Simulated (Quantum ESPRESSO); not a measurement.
# NaCl (Fm-3m): phonons against volume

Which modes of NaCl drive its thermal expansion?

Experimental results on record:
- volume expansion coefficient 121.2 1e-6/K near room temperature (given in “Descriptors for thermal expansion in solids”, 2017, arXiv:1701.03966)
- volume expansion coefficient 119.1 1e-6/K and heat capacity C_P per formula unit 50.54 J/mol/K near room temperature (given in “High-Throughput Prediction of Finite-Temperature Properties using the Quasi-Harmonic Approximation”, 2016, arXiv:1603.06924)

Method: DFT PBEsol, scalar-relativistic, plane waves, GBRV ultrasoft pseudopotentials, in Quantum ESPRESSO 7.5.

The database entry behind the starting cell differs from later determinations by our own check (an axis about 0.4 % short against later determinations), so it need not match the best structure at ambient conditions.

## (1) Starting point

The structure is cubic, space group Fm-3m (No. 225). The conventional cell has a = 5.620 Å, b = 5.620 Å, c = 5.620 Å, α = 90.00°, β = 90.00°, γ = 90.00°. Nearest to Na lie 6 Cl at 2.81 Å. Nearest to Cl lie 6 Na at 2.81 Å. Farther neighbours and most contacts between anions are not listed.

## (2) Probe on a coarse mesh

A cheap single point shows whether the cell is a metal or an insulator and how far it is from rest; that sets the k-mesh and the occupations of what follows.

Input file probe.in:

```
 &control
    calculation='scf',
    prefix='x',
    outdir='./tmp',
    pseudo_dir='./pseudo',
    tprnfor=.true.,
    tstress=.true.,
    verbosity='high',
 /
 &system
    ibrav=0,
    nat=2,
    ntyp=2,
    ecutwfc=45.0,
    ecutrho=270.0,
    occupations='smearing',
    smearing='gaussian',
    degauss=0.01,
 /
 &electrons
    conv_thr=1.0d-07,
    mixing_beta=0.7,
    electron_maxstep=100,
 /
ATOMIC_SPECIES
 Na     22.9898  Na.upf
 Cl     35.4500  Cl.upf
CELL_PARAMETERS angstrom
     0.000000000    2.810000000    2.810000000
     2.810000000    0.000000000    2.810000000
     2.810000000    2.810000000    0.000000000
ATOMIC_POSITIONS crystal
 Na     0.000000000   0.000000000   0.000000000
 Cl     0.500000000   0.500000000   0.500000000
K_POINTS automatic
 6 6 6 0 0 0
```

The run is started by

```
$ OMP_NUM_THREADS=1 mpirun -n 8 pw.x -nk 8 -in probe.in > probe.out
```

Log:

```text
Program PWSCF v.7.5

     This program is part of the open-source Quantum ESPRESSO suite
     for quantum simulation of materials; please cite
         "P. Giannozzi et al., J. Phys.:Condens. Matter 21 395502 (2009);
         "P. Giannozzi et al., J. Phys.:Condens. Matter 29 465901 (2017);
         "P. Giannozzi et al., J. Chem. Phys. 152 154105 (2020);
     in publications or presentations arising from this work. More details at

     Message from routine setup:
     using ibrav=0 with symmetry is DISCOURAGED, use correct ibrav instead

     G-vector sticks info
     --------------------
     sticks:   dense  smooth     PW     G-vecs:    dense   smooth      PW
     Sum        1045     691    211                22371    12051    2085

     Using Slab Decomposition

     bravais-lattice index     =            0
     lattice parameter (alat)  =       7.5097  a.u.
     unit-cell volume          =     299.4646 (a.u.)^3
     number of atoms/cell      =            2
     number of atomic types    =            2
     number of electrons       =        16.00
     number of Kohn-Sham states=           12
     kinetic-energy cutoff     =      45.0000  Ry
     charge density cutoff     =     270.0000  Ry
     scf convergence threshold =      1.0E-07
     mixing beta               =       0.7000
     number of iterations used =            8  plain     mixing
     Exchange-correlation= SLA  PW   PSX  PSC
                           (   1   4  10   8   0   0   0)

     celldm(1)=   7.509658  celldm(2)=   0.000000  celldm(3)=   0.000000
     celldm(4)=   0.000000  celldm(5)=   0.000000  celldm(6)=   0.000000

     crystal axes: (cart. coord. in units of alat)
               a(1) = (   0.000000   0.707107   0.707107 )
               a(2) = (   0.707107   0.000000   0.707107 )
               a(3) = (   0.707107   0.707107   0.000000 )

     reciprocal axes: (cart. coord. in units 2 pi/alat)
               b(1) = ( -0.707107  0.707107  0.707107 )
               b(2) = (  0.707107 -0.707107  0.707107 )
               b(3) = (  0.707107  0.707107 -0.707107 )

     PseudoPot. # 1 for Na read from file:
     ./pseudo/Na.upf
     Pseudo is Ultrasoft, Zval =  9.0
     Using radial grid of  819 points,  5 beta functions with:
                l(1) =   0
                l(2) =   0
                l(3) =   1
                l(4) =   1
                l(5) =   2
     Q(r) pseudized with  8 coefficients,  rinner =    1.250   1.250   1.250
                                                       1.250   1.250

     PseudoPot. # 2 for Cl read from file:
     ./pseudo/Cl.upf
     Pseudo is Ultrasoft + core correction, Zval =  7.0
     Using radial grid of  909 points,  6 beta functions with:
                l(1) =   0
                l(2) =   0
                l(3) =   1
                l(4) =   1
                l(5) =   2
                l(6) =   2
     Q(r) pseudized with  8 coefficients,  rinner =    1.300   1.300   1.300
                                                       1.300   1.300

     atomic species   valence    mass     pseudopotential
     Na                9.00    22.98980     Na( 1.00)
     Cl                7.00    35.45000     Cl( 1.00)

     48 Sym. Ops., with inversion, found

                                    s                        frac. trans.

      isym =  1     identity

 cryst.   s( 1) = (     1          0          0      )
                  (     0          1          0      )
                  (     0          0          1      )

 cart.    s( 1) = (  1.0000000 -0.0000000  0.0000000 )
                  ( -0.0000000  1.0000000  0.0000000 )
                  ( -0.0000000  0.0000000  1.0000000 )

      isym =  2     180 deg rotation - cart. axis [0,0,1]

 cryst.   s( 2) = (     0          1         -1      )
                  (     1          0         -1      )
                  (     0          0         -1      )

 cart.    s( 2) = ( -1.0000000  0.0000000  0.0000000 )
                  (  0.0000000 -1.0000000  0.0000000 )
                  (  0.0000000 -0.0000000  1.0000000 )

      isym =  3     180 deg rotation - cart. axis [0,1,0]

 cryst.   s( 3) = (     0         -1          1      )
                  (     0         -1          0      )
                  (     1         -1          0      )

 cart.    s( 3) = ( -1.0000000 -0.0000000 -0.0000000 )
                  (  0.0000000  1.0000000 -0.0000000 )
                  (  0.0000000  0.0000000 -1.0000000 )

      isym =  4     180 deg rotation - cart. axis [1,0,0]

 cryst.   s( 4) = (    -1          0          0      )
                  (    -1          0          1      )
                  (    -1          1          0      )

 cart.    s( 4) = (  1.0000000  0.0000000 -0.0000000 )
                  ( -0.0000000 -1.0000000 -0.0000000 )
                  ( -0.0000000 -0.0000000 -1.0000000 )

      isym =  5     180 deg rotation - cart. axis [1,1,0]

 cryst.   s( 5) = (    -1          0          1      )
[...]
cart.    s( 5) = ( -0.0000000  1.0000000 -0.0000000 )
[...]
isym =  6     180 deg rotation - cart. axis [1,-1,0]

 cryst.   s( 6) = (     0         -1          0      )
[...]
cart.    s( 6) = (  0.0000000 -1.0000000 -0.0000000 )
[...]
isym =  7      90 deg rotation - cart. axis [0,0,-1]

 cryst.   s( 7) = (     0          1          0      )
[...]
cart.    s( 7) = (  0.0000000  1.0000000  0.0000000 )
[...]
isym =  8      90 deg rotation - cart. axis [0,0,1]

 cryst.   s( 8) = (     1          0         -1      )
[...]
cart.    s( 8) = ( -0.0000000 -1.0000000  0.0000000 )
[...]
isym =  9     180 deg rotation - cart. axis [1,0,1]

 cryst.   s( 9) = (    -1          1          0      )
[...]
cart.    s( 9) = (  0.0000000  0.0000000  1.0000000 )
[...]
isym = 10     180 deg rotation - cart. axis [-1,0,1]

 cryst.   s(10) = (     0          0         -1      )
[...]
cart.    s(10) = ( -0.0000000  0.0000000 -1.0000000 )
[...]
isym = 11      90 deg rotation - cart. axis [0,1,0]

 cryst.   s(11) = (     0          0          1      )
[...]
cart.    s(11) = ( -0.0000000 -0.0000000  1.0000000 )
[...]
isym = 12      90 deg rotation - cart. axis [0,-1,0]

 cryst.   s(12) = (     1         -1          0      )
[...]
cart.    s(12) = (  0.0000000 -0.0000000 -1.0000000 )
[...]
1.0000   1.0000   1.0000   1.0000   1.0000   1.0000   1.0000   1.0000
     0.0000   0.0000   0.0000   0.0000

          k = 0.2357 0.0000-0.0000 (  1511 PWs)   bands (ev):

   -47.5695 -19.6596 -19.6544 -19.6544 -11.5376   0.3703   0.8497   0.8497
     7.0982  10.6864  12.5795  12.5796

     occupation numbers
     1.0000   1.0000   1.0000   1.0000   1.0000   1.0000   1.0000   1.0000
     0.0000   0.0000   0.0000   0.0000

          k = 0.3536 0.1179-0.1179 (  1534 PWs)   bands (ev):

   -47.5692 -19.6706 -19.6561 -19.6559 -11.3994  -0.3083   0.6619   0.7035
     8.2250  10.2231  11.5238  12.7855

     occupation numbers
     1.0000   1.0000   1.0000   1.0000   1.0000   1.0000   1.0000   1.0000
     0.0000   0.0000   0.0000   0.0000

          k =-0.2357-0.4714 0.4714 (  1517 PWs)   bands (ev):

   -47.5689 -19.6796 -19.6583 -19.6562 -11.2811  -0.7784   0.4298   0.6526
     8.7344  10.7870  11.2463  12.4039

     occupation numbers
     1.0000   1.0000   1.0000   1.0000   1.0000   1.0000   1.0000   1.0000
     0.0000   0.0000   0.0000   0.0000

          k =-0.1179-0.3536 0.3536 (  1526 PWs)   bands (ev):

   -47.5690 -19.6776 -19.6594 -19.6546 -11.3077  -0.6640   0.3793   0.7425
     8.7487  10.9001  11.1064  12.3567

     occupation numbers
     1.0000   1.0000   1.0000   1.0000   1.0000   1.0000   1.0000   1.0000
     0.0000   0.0000   0.0000   0.0000

          k = 0.0000-0.2357 0.2357 (  1530 PWs)   bands (ev):

[...]
occupation numbers
[...]
k = 0.4714 0.0000-0.0000 (  1544 PWs)   bands (ev):

[...]
occupation numbers
[...]
k =-0.1179-0.5893 0.5893 (  1533 PWs)   bands (ev):

[...]
occupation numbers
[...]
k =-0.0000-0.4714 0.4714 (  1516 PWs)   bands (ev):

[...]
occupation numbers
[...]
k =-0.7071 0.0000 0.0000 (  1524 PWs)   bands (ev):

   -47.5687 -19.6741 -19.6611 -19.6611 -11.2436  -0.7123   0.4004   0.4004
     8.4622   8.8689  12.2265  15.7387

     occupation numbers
     1.0000   1.0000   1.0000   1.0000   1.0000   1.0000   1.0000   1.0000
     0.0000   0.0000   0.0000   0.0000

          k =-0.2357-0.4714 0.7071 (  1536 PWs)   bands (ev):

   -47.5689 -19.6734 -19.6618 -19.6572 -11.2957  -0.4997   0.2431   0.5783
     9.2938  10.0128  10.7107  13.1757

     occupation numbers
     1.0000   1.0000   1.0000   1.0000   1.0000   1.0000   1.0000   1.0000
     0.0000   0.0000   0.0000   0.0000

          k =-0.1179-0.3536 0.5893 (  1536 PWs)   bands (ev):

   -47.5687 -19.6740 -19.6643 -19.6589 -11.2427  -0.5110  -0.0072   0.4656
     9.7645  10.0955  10.8361  12.7429

     occupation numbers
     1.0000   1.0000   1.0000   1.0000   1.0000   1.0000   1.0000   1.0000
     0.0000   0.0000   0.0000   0.0000

          k =-0.7071 0.2357 0.0000 (  1536 PWs)   bands (ev):

   -47.5687 -19.6709 -19.6643 -19.6628 -11.2301  -0.4781   0.0696   0.2763
     9.3262   9.7143  11.3788  12.9658

     occupation numbers
     1.0000   1.0000   1.0000   1.0000   1.0000   1.0000   1.0000   1.0000
     0.0000   0.0000   0.0000   0.0000

     the Fermi energy is     4.7187 ev

!    total energy              =    -128.63269596 Ry
     estimated scf accuracy    <          1.5E-10 Ry
     smearing contrib. (-TS)   =      -0.00000000 Ry
     internal energy E=F+TS    =    -128.63269596 Ry

     The total energy is F=E-TS. E is the sum of the following terms:
     one-electron contribution =     -81.20038350 Ry
     hartree contribution      =      45.16773291 Ry
     xc contribution           =     -23.54915994 Ry
     ewald contribution        =     -69.05088543 Ry

     convergence has been achieved in   7 iterations

     negative rho (up, down):  1.473E-02 0.000E+00

     Forces acting on atoms (cartesian axes, Ry/au):

     atom    1 type  1   force =    -0.00000000    0.00000000   -0.00000000
     atom    2 type  2   force =     0.00000000   -0.00000000   -0.00000000
     The non-local contrib.  to forces
     atom    1 type  1   force =    -0.00000000    0.00000000    0.00000000
     atom    2 type  2   force =     0.00000000    0.00000000   -0.00000000
     The ionic contribution  to forces
     atom    1 type  1   force =    -0.00000000   -0.00000000   -0.00000000
     atom    2 type  2   force =    -0.00000000    0.00000000   -0.00000000
     The local contribution  to forces
     atom    1 type  1   force =     0.00000000    0.00000000   -0.00000000
     atom    2 type  2   force =     0.00000000    0.00000000    0.00000000
     The core correction contribution to forces
     atom    1 type  1   force =     0.00000000    0.00000000    0.00000000
     atom    2 type  2   force =     0.00000000   -0.00000000    0.00000000
     The Hubbard contrib.    to forces
     atom    1 type  1   force =     0.00000000    0.00000000    0.00000000
     atom    2 type  2   force =     0.00000000    0.00000000    0.00000000
     The SCF correction term to forces
     atom    1 type  1   force =    -0.00000000    0.00000000    0.00000000
     atom    2 type  2   force =     0.00000000   -0.00000000    0.00000000

     Total force =     0.000000     Total SCF correction =     0.000000

     Computing stress (Cartesian axis) and pressure

     negative rho (up, down):  1.473E-02 0.000E+00
          total   stress  (Ry/bohr**3)                   (kbar)     P=       -1.60
  -0.00001087  -0.00000000  -0.00000000           -1.60       -0.00       -0.00
  -0.00000000  -0.00001087  -0.00000000           -0.00       -1.60       -0.00
  -0.00000000  -0.00000000  -0.00001087           -0.00       -0.00       -1.60

     kinetic stress (kbar)   9298.24     -0.00     -0.00
                               -0.00   9298.24     -0.00
                               -0.00     -0.00   9298.24

     local   stress (kbar)  14286.66      0.00      0.00
                                0.00  14286.66      0.00
                                0.00      0.00  14286.66

     nonloc. stress (kbar) -16334.53     -0.00     -0.00
                               -0.00 -16334.53      0.00
                               -0.00      0.00 -16334.53

     hartree stress (kbar)   7395.87      0.00      0.00
                                0.00   7395.87      0.00
                                0.00      0.00   7395.87

     exc-cor stress (kbar)  -1491.52     -0.00      0.00
                               -0.00  -1491.52      0.00
                                0.00      0.00  -1491.52

     corecor stress (kbar)  -1849.77      0.00     -0.00
                                0.00  -1849.77     -0.00
                               -0.00     -0.00  -1849.77

     ewald   stress (kbar) -11306.55      0.00      0.00
                                0.00 -11306.55      0.00
                                0.00      0.00 -11306.55

     hubbard stress (kbar)      0.00      0.00      0.00
                                0.00      0.00      0.00
                                0.00      0.00      0.00

     DFT-D   stress (kbar)      0.00      0.00      0.00
[...]
XDM     stress (kbar)      0.00      0.00      0.00
[...]
dft-nl  stress (kbar)      0.00      0.00      0.00
                                0.00      0.00      0.00
                                0.00      0.00      0.00

     TS-vdW  stress (kbar)      0.00      0.00      0.00
                                0.00      0.00      0.00
                                0.00      0.00      0.00

     MDB     stress (kbar)      0.00      0.00      0.00
                                0.00      0.00      0.00
                                0.00      0.00      0.00

     3D-RISM stress (kbar)      0.00      0.00      0.00
                                0.00      0.00      0.00
                                0.00      0.00      0.00

     Writing all to output data dir ./tmp/x.save/ :
     XML data file, charge density, pseudopotentials, collected wavefunctions

   JOB DONE.
```

Wall time 2 s (8 MPI ranks of Arm Neoverse V2, shared host); 15 s of CPU time.

Numbers from this step:

```
volume per atom   : 22.19 Å³
pressure          : -0.16 GPa
gap on the k-mesh : 4.971 eV
```

The start is under -0.16 GPa at this level and looks like an insulator or semiconductor on this mesh.

[end of part 1 of 8]

[Logs are printed without paths, hosts, clocks, repeated set-up lines and the standing remarks that a program may print on its own settings, such as how far it seeks lower states.]

[Hosts, paths, dates, database ids (printed as entryN), source tags and the programs' standing remarks are cut or masked in the printed files.]

[A step with changed settings may run another functional than the one named; its input shows which.]

[Of the runs on displaced cells, only some may be shown.]
